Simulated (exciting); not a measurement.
# Electron–core-hole interaction in the O K spectrum of ScAlCO, part 2 of 2

Wanted: the near-edge spectrum and the bound core excitons at the O K edge of ScAlCO.

exciting sodium; X-ray absorption, core-level Bethe-Salpeter equation, exchange and statically screened direct term, Tamm-Dancoff, all-electron LAPW+lo LDA.

So far. Step 3 (A richer basis for the empty states): Against the first ground state the total energy moves by -7 meV an atom and the gap by 0.00 eV.

## (4) Screening, kernels and BSE for O atom 5

The absorber has 1 Al at 1.79 Å and 3 Sc at 2.17 Å (distorted tetrahedral, site symmetry 3m).

input.xml reads:

```
<input>
  <title>ScAlCO</title>
  <structure speciespath="." autormt="false" epslat="1.0e-5">
    <crystal>
      <basevect>6.1244281631 0.0000000000 0.0000000000</basevect>
      <basevect>-3.0622140814 5.3039103729 0.0000000000</basevect>
      <basevect>0.0000000000 0.0000000000 19.2228685184</basevect>
    </crystal>
    <species speciesfile="Sc.xml" rmt="2.004">
      <atom coord="0.3333333333 0.6666666667 0.3038643600"/>
      <atom coord="0.6666666667 0.3333333333 0.8038643600"/>
    </species>
    <species speciesfile="Al.xml" rmt="1.906">
      <atom coord="0.0000000000 0.0000000000 0.0204416400"/>
      <atom coord="0.0000000000 0.0000000000 0.5204416400"/>
    </species>
    <species speciesfile="O.xml" rmt="1.382">
      <atom coord="0.0000000000 0.0000000000 0.1967596300"/>
      <atom coord="0.0000000000 0.0000000000 0.6967596300"/>
    </species>
    <species speciesfile="C.xml" rmt="1.821">
      <atom coord="0.6666666667 0.3333333333 0.4422533800"/>
      <atom coord="0.3333333333 0.6666666667 0.9422533800"/>
    </species>
  </structure>
  <groundstate do="skip" xctype="LDA_PW" ngridk="5 5 2" rgkmax="6.5" gmaxvr="14" nempty="8" swidth="0.001" maxscl="100" epsengy="1e-5"/>
  <xs xstype="BSE" ngridk="5 5 1" ngridq="5 5 1" vkloff="0.097 0.273 0.493" rgkmax="6.5" nempty="46" gqmax="3" lmaxapwwf="5" lmaxemat="2" broad="0.01654" tevout="true">
    <energywindow intv="18.056 19.673" points="439"/>
    <screening screentype="full" nempty="71"/>
    <BSE xas="true" xasspecies="3" xasatom="1" xasedge="K" bsetype="singlet" nstlxas="1 42"/>
    <qpointset>
      <qpoint>0 0 0</qpoint>
    </qpointset>
    <plan>
      <doonly task="xsgeneigvec"/>
      <doonly task="writepmatxs"/>
      <doonly task="scrgeneigvec"/>
      <doonly task="scrwritepmat"/>
      <doonly task="screen"/>
      <doonly task="scrcoulint"/>
      <doonly task="exccoulint"/>
    </plan>
  </xs>
</input>
```

input.xml for the last start (plan only) reads:

```
  <plan>
    <doonly task="bse"/>
  </plan>
```

Run with:

```bash
OMP_NUM_THREADS=1 mpirun -n 2 exciting
OMP_NUM_THREADS=2 exciting
```

Numbers of over 12 decimals in the logs are rounded to 6 here.

Log:

```text
| EXCITING SODIUM started for task xsgeneigvec ( 301)                          =
One-shot GS runs for BSE calculations
One-shot GS runs for k+qmt/2 grids
Info(xsgeneigvec): Generating eigenvectors for Q-point      1
Info(xsgeneigvec): Generation of eigenvectors finished
| EXCITING SODIUM started for task writepmatxs ( 320)                          =
Info(writepmatxs): Momentum matrix elements finished
| EXCITING SODIUM started for task scrgeneigvec ( 401)                         =
One-shot GS runs for BSE calculations
One-shot GS runs for k+qmt/2 grids
Info(xsgeneigvec): Generating eigenvectors for Q-point      1
Using screening GS parameters.
Info(xsgeneigvec): Generation of eigenvectors finished
| EXCITING SODIUM started for task scrwritepmat ( 420)                         =
Info(writepmatxs): Momentum matrix elements finished
Info(scrwritepmat): Momentum matrix elements for screening finished
| EXCITING SODIUM started for task screen ( 430)                               =
Info(screenlauncher): Calculating screening for unshifted q-grid.
Info(screenlauncher): Number of q points:       5
Info(screenlauncher): lowest (partially)  unoccupied state:     31
Info(screenlauncher): highest (partially) occupied state  :     30
Info(screenlauncher): number of occupied states considered:   30
Info(screenlauncher): number of unoccupied states considered:   72
Info(screenlauncher): Starting loop over q-points
Info(screenlauncher): Screening for unshifted q-grid finished
Info(screenlauncher): Screening finished
| EXCITING SODIUM started for task scrcoulint ( 440)                           =
Info(scrcoulintlauncher): Setting up screened Coulomb interaction matrix W.
Info(scrcoulintlauncher): Using momentum transfer vectors from list :   1 to  1
Info(scrcoulintlauncher): Calculating screened Coulomb interaction matrix W
Info(scrcoulintlauncher): Momentum transfer list index: iqmt=  1
Info(scrcoulintlauncher): Momentum transfer: vqmtl=   0.000   0.000   0.000
Info(scrcoulintlauncher): Calculating RR block of W
Info(scrcoulint): Inspecting occupations...
Info(setranges_modxs): Number of non-reduced k-points:       25
Info(setranges_modxs): Number of states considered:       77
Info(setranges_modxs): Number of (partially) occupied states:        2
Info(setranges_modxs): Highest (partially) occupied states:       30
Info(setranges_modxs): Number of (partially) unoccupied states:       47
Info(setranges_modxs): Lowest (partially) unoccupied states:       31
Info(scrcoulint): Selecting transitions...
Info(select_transitions): Inspecting transitions in the  band interval:
  lowest occupied state:   1
  highest occupied state:   2
  lowest unoccupied state:  31
  highest unoccupied state:  72
  Opening gap with a scissor of:      0.000/H      0.000/eV
Info(select_transitions): Number of participating transitions:    2100
Info(scrcoulint): Size of file SCCLI will be about     0.034171 GB
Info(scrcoulint): Using q-grid
Info(scrcoulint): Number of reduced q-points:      5
Info(scrcoulint): Number of non-reduced q-points:     25
Info(scrcoulint): Calculating W(G1,G2,qr) fourier coefficients
Info(scrcoulint): Calculating W matrix elements
Info(scrcoulintlauncher): Screened coulomb interaction finished for iqmt=   1
| EXCITING SODIUM started for task exccoulint ( 441)                           =
Info(exccoulintlauncher): Setting up exchange interaction matrix V.
Info(exccoulintlauncher): Using momentum transfer vectors from list :   1 to  1
Info(exccoulintlauncher):Calculating exchange interaction matrix V
Info(exccoulintlauncher): Momentum transfer list index: iqmt=  1
Info(exccoulintlauncher): Momentum transfer: vqmtl=   0.000   0.000   0.000
Info(exccoulintlauncher): Calculating RR block of V
Info(exccoulint): Inspecting occupations...
Info(setranges_modxs): Number of non-reduced k-points:       25
Info(setranges_modxs): Number of states considered:       77
Info(setranges_modxs): Number of (partially) occupied states:        2
Info(setranges_modxs): Highest (partially) occupied states:       30
Info(setranges_modxs): Number of (partially) unoccupied states:       47
Info(setranges_modxs): Lowest (partially) unoccupied states:       31
Info(exccoulint): Selecting transitions...
Info(select_transitions): Inspecting transitions in the  band interval:
  lowest occupied state:   1
  highest occupied state:   2
  lowest unoccupied state:  31
  highest unoccupied state:  72
  Opening gap with a scissor of:      0.000/H      0.000/eV
Info(select_transitions): Number of participating transitions:    2100
Info(exccoulint): Size of file EXCLI will be about     0.034171 GB
Info(exccoulint): Generating plane wave matrix elements for momentum transfer iqmt=   1
  Timing (in seconds)	   :    1094.983
Info(exccoulint): Generating V matrix elements
Info(exccoulint): Zeroing Coulomb potential at G+qmt index:  1
Info(exccoulintlauncher): Exchange interaction finished for iqmt=   1
| EXCITING SODIUM started for task bse ( 445)                                  =
Info(bselauncher): Init time:    1.840028
Info(bselauncher): Setting up and diagonalizing BSE Hamiltonian.
Info(bselauncher): Using momentum transfer vectors from list :   1 to  1
Info(bselauncher): Distributing qmt-points over   1 processes.
Info(bselauncher): BSE type: singlet
Info(bselauncher): Momentum transfer list index: iqmt=  1
Info(bselauncher): Momentum transfer: vqmtl=   0.000   0.000   0.000
Info(bse): Inspecting occupations...
Info(setranges_modxs): Number of non-reduced k-points:       25
Info(setranges_modxs): Number of states considered:       77
Info(setranges_modxs): Number of (partially) occupied states:        2
Info(setranges_modxs): Highest (partially) occupied states:       30
Info(setranges_modxs): Number of (partially) unoccupied states:       47
Info(setranges_modxs): Lowest (partially) unoccupied states:       31
Info(select_transitions): Inspecting transitions in the  band interval:
  lowest occupied state:   1
  highest occupied state:   2
  lowest unoccupied state:  31
  highest unoccupied state:  72
  Opening gap with a scissor of:      0.000/H      0.000/eV
Info(select_transitions): Number of participating transitions:    2100
Info(bse): Selecting transitions...
Info(bse):bsegap (eV):   503.372814
Info(bse): Assembling BSE matrix
  RR/RA blocks of global BSE-Hamiltonian:
  Size of the Hamiltonian:    2100
  Number of k-points:      25
  Distributing matrix to   1 processes
  Local matrix shape   2100 x  2100
Info(bse): max local RAM needed for BSE matrices ~     0.065714 GB
Info(setup_bse_block): Setting up RR part of hamiltonian
Info(setup_bse_block): Singlet spin state
Info(bse): Diagonalizing RR Hamiltonian (TDA)
Info(bse): Invoking Lapack routine ZHEEVR
      2100 eigen solutions found in the interval:
         i1=       1 i2=    2100
Info(bse): Writing excition energies and oscillator strengths to text file.
Info(makespectrum_dist): Making spectrum using formula for coupling with time reversed AR basis.
Info(makespectrum_dist): Using formalism for vanishing momentum transfer.
Info(writederived): Writing quantities derived from the macroscopic dielectric function.
Info(bselauncher): Spectrum finished for iqmt=  1
Info(bselauncher): All done for BSE type singlet
```

Run time: 44 min. Hardware: 2 MPI ranks of Intel Xeon at 2.50GHz (Skylake/Cascade Lake), shared host.

Wall time by task: xsgeneigvec 65 s, writepmatxs 23 s, scrgeneigvec 57 s, scrwritepmat 21 s, screen 6.7 min, scrcoulint 16 min, exccoulint 18 min, bse 22 s.

The O K spectrum of O atom 5 (energy from the Kohn–Sham onset, core level to the lowest empty state found on the meshes used, 503.32 eV; the ground-state mesh sets it, and the shifted mesh has its lowest transition 0.05 eV above it; Im ε scaled to the maximum of the singlet run; cut below the end of the band set):

```
E (eV)  isotropic  ε ⊥ c  ε ∥ c
  -5.0       0.02   0.02   0.02
  -4.5       0.02   0.02   0.02
  -4.0       0.03   0.03   0.03
  -3.5       0.04   0.03   0.04
  -3.0       0.04   0.04   0.05
  -2.5       0.06   0.06   0.06
  -2.0       0.08   0.08   0.09
  -1.5       0.13   0.12   0.16
  -1.0       0.26   0.22   0.34
  -0.5       0.59   0.48   0.80
   0.0       0.76   0.72   0.82
   0.5       0.86   0.92   0.76
   1.0       0.86   0.98   0.63
   1.5       0.77   0.90   0.50
   2.0       0.76   0.88   0.53
   2.5       0.95   1.08   0.69
   3.0       0.98   1.11   0.72
   3.5       0.77   0.78   0.73
   4.0       0.57   0.53   0.65
   4.5       0.54   0.50   0.62
   5.0       0.48   0.43   0.58
   5.5       0.44   0.32   0.69
   6.0       0.55   0.42   0.82
   6.5       0.68   0.65   0.76
   7.0       0.85   0.87   0.82
   7.5       0.85   0.86   0.84
   8.0       0.61   0.61   0.61
   8.5       0.52   0.51   0.53
   9.0       0.40   0.42   0.36
   9.5       0.44   0.50   0.33
  10.0       0.37   0.42   0.29
  10.5       0.29   0.31   0.24
  11.0       0.22   0.23   0.21
  11.5       0.22   0.21   0.25
  12.0       0.21   0.19   0.26
  12.5       0.17   0.14   0.22
  13.0       0.22   0.15   0.35
  13.5       0.33   0.21   0.58
  14.0       0.37   0.23   0.63
  14.5       0.32   0.24   0.47
  15.0       0.22   0.20   0.24
  15.5       0.23   0.26   0.19
  16.0       0.25   0.28   0.20
  16.5       0.22   0.22   0.21
  17.0       0.23   0.22   0.24
  17.5       0.17   0.17   0.17
  18.0       0.15   0.14   0.18
  18.5       0.14   0.13   0.17
  19.0       0.20   0.20   0.21
```

Maxima (height): 0.7 eV (0.88), 2.8 eV (1.00), 7.3 eV (0.97), 9.6 eV (0.44), 11.8 eV (0.23), 13.9 eV (0.37) and 15.8 eV (0.26); 1 lower ones aren't listed.

The Hamiltonian has 2100 rows. The lowest groups of eigenvalues and the brightest ones, on the scale above (the program counts from the shifted mesh's onset, 0.05 eV higher). Core spinors bring spin-forbidden partners, so dark means forbidden by spin or by symmetry, and the shifted mesh splits states that symmetry would keep together:

```
energy (eV)  states within 10 meV  relative strength
     -0.461                     2               0.94
     -0.350                     2               0.89
     -0.278                     2               0.12
     -0.262                     2               0.79
     -0.142                     2              0.026
     -0.072                     2               0.22
      2.561                     4               0.73
      5.763                     2               0.94
      7.249                     2               1.00
      7.261                     2               0.84
```

## (5) Independent particles

input.xml, as its differences from that of step 4:

```diff
@@ -29,3 +29,3 @@
     <screening screentype="full" nempty="71"/>
-    <BSE xas="true" xasspecies="3" xasatom="1" xasedge="K" bsetype="singlet" nstlxas="1 42"/>
+    <BSE xas="true" xasspecies="3" xasatom="1" xasedge="K" bsetype="IP" nstlxas="1 42"/>
     <qpointset>
@@ -34,9 +34,3 @@
     <plan>
-      <doonly task="xsgeneigvec"/>
-      <doonly task="writepmatxs"/>
-      <doonly task="scrgeneigvec"/>
-      <doonly task="scrwritepmat"/>
-      <doonly task="screen"/>
-      <doonly task="scrcoulint"/>
-      <doonly task="exccoulint"/>
+      <doonly task="bse"/>
     </plan>
```

Run with:

```bash
OMP_NUM_THREADS=2 exciting
```

Log:

```text
| EXCITING SODIUM started for task bse ( 445)                                  =
Info(bselauncher): Init time:    1.949869
Info(bselauncher): Setting up and diagonalizing BSE Hamiltonian.
Info(bselauncher): Using momentum transfer vectors from list :   1 to  1
Info(bselauncher): Distributing qmt-points over   1 processes.
Info(bselauncher): BSE type: IP
Info(bselauncher): Momentum transfer list index: iqmt=  1
Info(bselauncher): Momentum transfer: vqmtl=   0.000   0.000   0.000
Info(bse): Inspecting occupations...
Info(setranges_modxs): Number of non-reduced k-points:       25
[...]
highest unoccupied state:  72
  Opening gap with a scissor of:      0.000/H      0.000/eV
Info(select_transitions): Number of participating transitions:    2100
Info(bse): Selecting transitions...
Info(bse):bsegap (eV):   503.372814
Info(bse): IP requested, nothing much to do
Info(bse): Writing excition energies and oscillator strengths to text file.
Info(makespectrum_dist): Making spectrum using formula for coupling with time reversed AR basis.
Info(makespectrum_dist): Using formalism for vanishing momentum transfer.
Info(writederived): Writing quantities derived from the macroscopic dielectric function.
Info(bselauncher): Spectrum finished for iqmt=  1
Info(bselauncher): All done for BSE type IP
```

The job ended after 3 s (2 threads).

Maxima (height): 4.1 eV (0.78), 5.2 eV (0.62), 8.2 eV (0.89), 8.8 eV (0.91) and 10.1 eV (0.71); 3 lower ones aren't listed. The spectrum differs from the singlet run by 55 % r.m.s. Moving the earlier curve by +1.6 eV leaves 30 %. The highest maximum lies at 8.8 eV (0.91), against 2.8 eV (1.00).

## (6) Exchange alone

input.xml, as its differences from that of step 5:

```diff
@@ -29,3 +29,3 @@
     <screening screentype="full" nempty="71"/>
-    <BSE xas="true" xasspecies="3" xasatom="1" xasedge="K" bsetype="IP" nstlxas="1 42"/>
+    <BSE xas="true" xasspecies="3" xasatom="1" xasedge="K" bsetype="RPA" nstlxas="1 42"/>
     <qpointset>
```

Run with:

```bash
OMP_NUM_THREADS=2 exciting
```

Log:

```text
| EXCITING SODIUM started for task bse ( 445)                                  =
Info(bselauncher): Init time:    2.028918
Info(bselauncher): Setting up and diagonalizing BSE Hamiltonian.
Info(bselauncher): Using momentum transfer vectors from list :   1 to  1
Info(bselauncher): Distributing qmt-points over   1 processes.
Info(bselauncher): BSE type: RPA
Info(bselauncher): Momentum transfer list index: iqmt=  1
Info(bselauncher): Momentum transfer: vqmtl=   0.000   0.000   0.000
Info(bse): Inspecting occupations...
Info(setranges_modxs): Number of non-reduced k-points:       25
[...]
Info(setup_bse_block): Setting up RR part of hamiltonian
Info(setup_bse_block): Using RPA approximation
Info(bse): Diagonalizing RR Hamiltonian (TDA)
Info(bse): Invoking Lapack routine ZHEEVR
      2100 eigen solutions found in the interval:
         i1=       1 i2=    2100
Info(bse): Writing excition energies and oscillator strengths to text file.
Info(makespectrum_dist): Making spectrum using formula for coupling with time reversed AR basis.
Info(makespectrum_dist): Using formalism for vanishing momentum transfer.
Info(writederived): Writing quantities derived from the macroscopic dielectric function.
Info(bselauncher): Spectrum finished for iqmt=  1
Info(bselauncher): All done for BSE type RPA
```

Run time: 24 s. Hardware: 2 threads.

Maxima (height): 4.1 eV (0.76), 5.2 eV (0.62), 8.2 eV (0.87), 8.9 eV (0.91) and 10.1 eV (0.72); 3 lower ones aren't listed. Against the independent-particle run the r.m.s. difference is 2 %.

## (7) Direct term alone

input.xml, as its differences from that of step 6:

```diff
@@ -29,3 +29,3 @@
     <screening screentype="full" nempty="71"/>
-    <BSE xas="true" xasspecies="3" xasatom="1" xasedge="K" bsetype="RPA" nstlxas="1 42"/>
+    <BSE xas="true" xasspecies="3" xasatom="1" xasedge="K" bsetype="triplet" nstlxas="1 42"/>
     <qpointset>
```

Run with:

```bash
OMP_NUM_THREADS=2 exciting
```

Log:

```text
| EXCITING SODIUM started for task bse ( 445)                                  =
Info(bselauncher): Init time:    1.811276
Info(bselauncher): Setting up and diagonalizing BSE Hamiltonian.
Info(bselauncher): Using momentum transfer vectors from list :   1 to  1
Info(bselauncher): Distributing qmt-points over   1 processes.
Info(bselauncher): BSE type: triplet
Info(bselauncher): Momentum transfer list index: iqmt=  1
Info(bselauncher): Momentum transfer: vqmtl=   0.000   0.000   0.000
Info(bse): Inspecting occupations...
[...]
Info(setup_bse_block): Setting up RR part of hamiltonian
Info(setup_bse_block): Triplet spin state
Info(bse): Diagonalizing RR Hamiltonian (TDA)
Info(bse): Invoking Lapack routine ZHEEVR
      2100 eigen solutions found in the interval:
         i1=       1 i2=    2100
Info(bse): Writing excition energies and oscillator strengths to text file.
Info(makespectrum_dist): Making spectrum using formula for coupling with time reversed AR basis.
Info(makespectrum_dist): Using formalism for vanishing momentum transfer.
Info(writederived): Writing quantities derived from the macroscopic dielectric function.
Info(bselauncher): Spectrum finished for iqmt=  1
Info(bselauncher): All done for BSE type triplet
```

Run time: 22 s. Hardware: 2 threads.

Maxima (height): 0.6 eV (0.91), 2.7 eV (1.00), 7.3 eV (0.95), 9.6 eV (0.43) and 13.9 eV (0.36); 3 lower ones aren't listed. The spectrum differs from the singlet run by 3 % r.m.s.

## (8) The levels of theory side by side

```
      level  curve passes 0.15 (eV)  highest maximum (eV)  its height
         IP                     0.0                   8.8        0.91
        RPA                     0.1                   8.9        0.91
direct only                    -1.4                   2.7        1.00
    singlet                    -1.4                   2.8        1.00
```

```
E (eV)    IP   RPA  direct only  singlet
  -4.0  0.01  0.01         0.03     0.03
  -3.0  0.02  0.02         0.05     0.04
  -2.0  0.03  0.03         0.09     0.08
  -1.0  0.05  0.05         0.28     0.26
   0.0  0.15  0.14         0.80     0.76
   1.0  0.34  0.32         0.89     0.86
   2.0  0.49  0.47         0.78     0.76
   3.0  0.51  0.49         0.98     0.98
   4.0  0.77  0.75         0.56     0.57
   5.0  0.61  0.60         0.48     0.48
   6.0  0.36  0.36         0.56     0.55
   7.0  0.47  0.46         0.86     0.85
   8.0  0.87  0.85         0.59     0.61
   9.0  0.87  0.88         0.39     0.40
  10.0  0.70  0.71         0.36     0.37
  11.0  0.56  0.58         0.22     0.22
  12.0  0.36  0.36         0.21     0.21
  13.0  0.22  0.22         0.22     0.22
  14.0  0.34  0.34         0.36     0.37
  15.0  0.53  0.54         0.21     0.22
  16.0  0.34  0.35         0.25     0.25
  17.0  0.32  0.33         0.22     0.23
  18.0  0.25  0.26         0.15     0.15
  19.0  0.20  0.20         0.20     0.20
```

## (9) Outcome

```yaml
absorber_and_edge: O K, atom 5
surroundings: 1 Al at 1.79 Å and 3 Sc at 2.17 Å (distorted tetrahedral, site symmetry 3m)
first_bright_state: -0.46 eV from the Kohn–Sham onset, on this mesh
highest_maximum: 2.8 eV
cost_of_the_bse_run: 44 min on 2 MPI ranks of Intel Xeon at 2.50GHz (Skylake/Cascade Lake), shared host; the last task ran on as many threads
```

In words: Is a core exciton bound? Undecided on this mesh: the first bright state (over 5 % of the brightest) lies at -0.46 eV from the Kohn–Sham onset and at -0.51 eV from the lowest bare transition of its own mesh. Exchange alone changes the independent-particle spectrum by 2 % r.m.s. Leaving exchange out of the full kernel changes the spectrum by 3 % r.m.s. With 25 k points the binding energies are rough, and fine structure above the first lines is partly noise of the mesh. The kernel cutoff is low for a compact core orbital, so the effect of exchange is a lower bound. The zero comes from the unshifted 5×5×2 ground-state mesh; it is exact only where the band minimum lies on that mesh. The Kohn–Sham onset, 503 eV, is no photon energy: the scale needs a rigid shift. No quasiparticle correction widens the gap or stretches the bands. Vibrations and energy-dependent lifetimes are left out. The structure is a Materials Project entry, computed there, and may be a hypothetical form.

[Banner, clock and machine lines of the logs are left out without a mark of their own.]

[Logs are printed without paths, hosts, clocks, repeated set-up lines and the standing remarks that a program may print on its own settings, such as how far it seeks lower states.]

[Hosts, paths, dates, database ids (printed as entryN), source tags and the programs' standing remarks are cut or masked in the printed files.]
